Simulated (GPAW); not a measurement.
Al4C3 (R-3m) has these Al sites:
A. atom 1: 1 C at 1.90 Å and 3 C at 2.17 Å (distorted tetrahedral, site symmetry 3m), then 3 Al at 2.78 Å and 3 Al at 2.91 Å
B. atom 3: 3 C at 1.94 Å and 1 C at 2.22 Å (distorted tetrahedral, site symmetry 3m), then 3 Al at 2.73 Å and 3 Al at 2.91 Å

Their Al K edges were computed (GPAW, LDA, full core hole (charged cell), 28-atom cell with 6.7 Å between holes, 3×3×3 k points, dipole transitions, Gaussian full width 0.9 eV up to 4 eV, rising linearly to 3.5 eV at 25 eV) and are given in random order.

On one photon-energy scale, from the lowest onset; each scaled to a mean of 1 over its first 20 eV.

| E (eV) | spectrum 1 | spectrum 2 |
| --- | --- | --- |
| -2.00 | 0.00 | 0.00 |
| -1.25 | 0.00 | 0.00 |
| -0.50 | 0.00 | 0.00 |
| 0.25 | 0.04 | 0.10 |
| 1.00 | 0.46 | 0.63 |
| 1.75 | 0.95 | 1.16 |
| 2.50 | 1.12 | 0.78 |
| 3.25 | 1.27 | 0.90 |
| 4.00 | 1.17 | 1.18 |
| 4.75 | 1.44 | 1.31 |
| 5.50 | 1.83 | 1.44 |
| 6.25 | 1.36 | 1.52 |
| 7.00 | 1.11 | 1.26 |
| 7.75 | 1.30 | 0.98 |
| 8.50 | 1.20 | 1.00 |
| 9.25 | 1.09 | 1.05 |
| 10.00 | 1.07 | 0.98 |
| 10.75 | 1.02 | 0.90 |
| 11.50 | 0.87 | 0.86 |
| 12.25 | 0.72 | 0.82 |
| 13.00 | 0.67 | 0.75 |
| 13.75 | 0.74 | 0.65 |
| 14.50 | 0.84 | 0.68 |
| 15.25 | 0.93 | 0.90 |
| 16.00 | 0.98 | 1.20 |
| 16.75 | 0.96 | 1.36 |
| 17.50 | 0.89 | 1.31 |
| 18.25 | 0.80 | 1.16 |
| 19.00 | 0.72 | 1.00 |
| 19.75 | 0.66 | 0.85 |
| 20.50 | 0.61 | 0.71 |
| 21.25 | 0.58 | 0.61 |
| 22.00 | 0.57 | 0.54 |
| 22.75 | 0.58 | 0.50 |
| 23.50 | 0.60 | 0.50 |
| 24.25 | 0.60 | 0.52 |
| 25.00 | 0.59 | 0.55 |
| 25.75 | 0.57 | 0.56 |
| 26.50 | 0.55 | 0.57 |
| 27.25 | 0.52 | 0.56 |

The database entry behind the starting cell is an old determination (1934), so it need not match the best structure at ambient conditions.

Which spectrum belongs to which site?

Spectrum 1 is A (onset at +0.68 eV, maxima 2.4 eV (1.30), 5.0 eV (1.85) and 7.2 eV (1.30) above its own zero). Spectrum 2 is B (onset at +0.00 eV, maxima 1.7 eV (1.17), 6.2 eV (1.52) and 16.9 eV (1.36) above its own zero).

What the underlying runs cost (GPAW, LDA, Al4C3, cutoff 430 eV), all on 4 MPI ranks of Arm Neoverse V2, shared host:

| run | atoms | k-mesh | spectrum's k-mesh | empty bands | core hole | runs | wall time |
| --- | --- | --- | --- | --- | --- | --- | --- |
| SCF | 7 | 9×9×9 | – | – | – | 1 | 2.3 min |
| core-level spectrum | 28 | 3×3×3 | 3×3×3 | 192 | FCH | 2 | 4.2 to 4.3 min each |

[Hosts, paths, dates, database ids (printed as entryN), source tags and the programs' standing remarks are cut or masked in the printed files.]

[Lists of maxima count a maximum above −3 eV only where it reaches 4 % of the highest in the window and stands out from its surroundings by 2 % of it (1.5 % where it reaches 55 %); shoulders and weaker maxima are passed over, and of the rest the first, up to two pre-edge ones and the few strongest are named.]
